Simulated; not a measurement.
## NiTe2: parallel and opposed starts: cost of one run

PBEsol with U = 6 eV on Ni d; plane-wave spin-polarised DFT, collinear, default PAW files, self-consistent single point. The cell holds 6 atoms.

The database entry behind the starting cell is an old determination (1938), so it need not match the best structure at ambient conditions.

To compare like with like, the orbital state of the lowest run so far is carried over.

This order needs a doubled cell of 6 atoms.

Contents of input.yaml:

```yaml
crystal:
  lattice:
    - [3.869, 0.0, 0.0]
    - [-3.869, 6.7013045744, 0.0]
    - [0.0, 0.0, 5.308]
  atoms:
    - { symbol: Ni, position: [0.0, 0.0, 0.0], spin: 2.0 }
    - { symbol: Ni, position: [0.0, 0.5, 0.0], spin: -2.0 }
    - { symbol: Te, position: [0.3333333333, 0.3333333334, 0.25] }
    - { symbol: Te, position: [0.3333333333, 0.8333333333, 0.25] }
    - { symbol: Te, position: [0.6666666667, 0.1666666666, 0.75] }
    - { symbol: Te, position: [0.6666666667, 0.6666666666, 0.75] }
magnetization:
  spin_polarized: true
kpoints:
  mp_grid: { grid: [8, 4, 4] }
hamiltonian:
  xc: pbesol
  hubbard:
    occupation_matrices:
      a0_more:
        matrix:
          - [0.9723, 0.0, 0.0, 0.0, 0.0]
          - [0.0, 0.8992, 0.0, 0.0, -0.0575]
          - [0.0, 0.0, 0.8992, -0.0575, 0.0]
          - [0.0, 0.0, -0.0575, 0.9299, 0.0]
          - [0.0, -0.0575, 0.0, 0.0, 0.9299]
      a0_less:
        matrix:
          - [0.9696, 0.0, 0.0, 0.0, 0.0]
          - [0.0, 0.8331, 0.0, 0.0, -0.1026]
          - [0.0, 0.0, 0.8331, -0.1026, 0.0]
          - [0.0, 0.0, -0.1026, 0.8967, 0.0]
          - [0.0, -0.1026, 0.0, 0.0, 0.8967]
    sites:
      - { site: 0, l: d, u_eff: 6.0, starting_ns: [{ spin: up, occupation_matrix: a0_more }, { spin: down, occupation_matrix: a0_less }] }
      - { site: 1, l: d, u_eff: 6.0, starting_ns: [{ spin: up, occupation_matrix: a0_less }, { spin: down, occupation_matrix: a0_more }] }
    projectors: ortho-atomic
scf:
  occupations: { method: fermi_dirac, width: 0.1 }
  lower_state_search: "off"
checkpoint:
  write: ground.run
  compress: false
  write_wavefunctions: false
  write_every: 100000
```

The run is started by

```console
> dft run input.yaml --threads 4 --pin off --max-ram 8192MiB --backend cpu --events-out ev --progress --plain --runs-dir out
```

The cutoff in use is 420 eV. For reference, a run of the same kind (6 atoms, 20 k-points, 63 bands, 2,687 plane waves and two spins; 20 SCF cycles) took 5.3 s and 0.68 GiB on the same hardware.

**Question.** How long does this run take on 4 threads of Arm Neoverse V1, shared host, and how much memory does it need?

A cutoff of 420 eV is a sphere of radius 10.5 Å⁻¹, so a cell of 138 Å³ holds about V·G³/6π² = 2,690 plane waves. Symmetry cuts the 8×4×4 mesh from 128 to 46 points. The run has 46 k-points, 63 bands, 2,671 plane waves and two spins. Taking the work of a cycle as k-points × spins × bands × plane waves, that is 2.3 times the reference, or 12 s at the reference's 20 cycles. The run needed 33 SCF cycles, which makes it about 20 s. One copy of the wavefunctions takes 0.23 GiB at 16 bytes a coefficient, against 0.1 GiB in the reference; grids, projectors and work arrays come on top. Measured: about 43 s, with a peak of 0.98 GiB. The run took longer than this simple count says.

[Logs and program files are shortened in this print: banners, set-up blocks, solver, clock and traceback lines can be left out without a mark of their own.]

[Logs are printed without paths, hosts, clocks, repeated set-up lines and the standing remarks that a program may print on its own settings, such as how far it seeks lower states.]

[Hosts, paths, dates, database ids (printed as entryN), source tags and the programs' standing remarks are cut or masked in the printed files.]

[Where a cell is said to come from a database of computed structures, the database is the Materials Project.]
